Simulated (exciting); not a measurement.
Two BSE runs for the Sr L₃ edge of SrAs2O6, space group P-31m. Run A: exciting, all-electron LAPW+lo, LDA, exchange and screened direct term (singlet BSE), 3×3×3 shifted k points, 43 conduction bands, |G+q| up to 3 bohr⁻¹ (2 in the exchange term), full RPA screening with nempty = 75, Lorentzian half width 0.69 eV. Run B has a fault in its input.

Energy from the Kohn–Sham onset, core level to the lowest empty state found on the meshes used; one zero for both, scaled to A's maximum:

```tsv
E (eV)	A	B
-7.5	0.02	0.00
-7.0	0.02	0.00
-6.5	0.02	0.00
-6.0	0.03	0.00
-5.5	0.03	0.00
-5.0	0.04	0.00
-4.5	0.05	0.00
-4.0	0.06	0.00
-3.5	0.08	0.00
-3.0	0.11	0.00
-2.5	0.16	0.00
-2.0	0.26	0.00
-1.5	0.48	0.01
-1.0	0.87	0.01
-0.5	0.97	0.02
0.0	0.81	0.03
0.5	0.73	0.04
1.0	0.76	0.04
1.5	0.82	0.05
2.0	0.56	0.08
2.5	0.34	0.10
3.0	0.25	0.07
3.5	0.20	0.04
4.0	0.17	0.02
4.5	0.14	0.01
5.0	0.12	0.01
5.5	0.11	0.01
6.0	0.10	0.00
6.5	0.10	0.00
7.0	0.09	0.00
7.5	0.09	0.00
8.0	0.10	0.00
8.5	0.10	0.00
9.0	0.09	0.00
9.5	0.09	0.00
10.0	0.10	0.00
10.5	0.13	0.00
11.0	0.14	0.00
11.5	0.15	0.00
12.0	0.14	0.00
12.5	0.14	0.00
13.0	0.13	0.00
13.5	0.12	0.00
14.0	0.11	0.00
14.5	0.10	0.00
15.0	0.09	0.00
15.5	0.08	0.00
16.0	0.08	0.00
16.5	0.09	0.00
17.0	0.09	0.00
17.5	0.09	0.00
18.0	0.08	0.00
18.5	0.08	0.00
19.0	0.08	0.00
19.5	0.08	0.00
20.0	0.08	0.00
```

Question: What most likely went wrong in run B?

Far too few conduction bands in the BSE (conduction bands from 43 to 3). The spectrum differs from run A by 95 % r.m.s. The highest maximum lies at 2.4 eV (0.10), against -0.7 eV (1.00). The first bright state moves from -0.84 to 0.29 eV. Transitions to the missing bands are absent and can't mix into the lines that are left. Other settings could leave a like mark; this is the change that was made.

Measured cost of this study's runs, whether or not they are used above (exciting, LDA, LAPW, SrAs2O6, 9 atoms, k-mesh 3×3×3), all on 2 MPI ranks of Arm Neoverse V2, shared host:

| run | empty bands | runs | wall time |
| --- | --- | --- | --- |
| SCF | – | 2 | 4.2 min each |
| core-level BSE | 43 | 1 | 34 min |
| core-level BSE, from stored matrix elements (altered settings) | 3 | 1 | 4 min |

Each time is that of one step. Some steps read the files of earlier runs, which need not all be listed here.

[Banner, clock and machine lines of the logs are left out without a mark of their own.]

[Logs are printed without paths, hosts, clocks, repeated set-up lines and the standing remarks that a program may print on its own settings, such as how far it seeks lower states.]

[Hosts, paths, dates, database ids (printed as entryN), source tags and the programs' standing remarks are cut or masked in the printed files.]
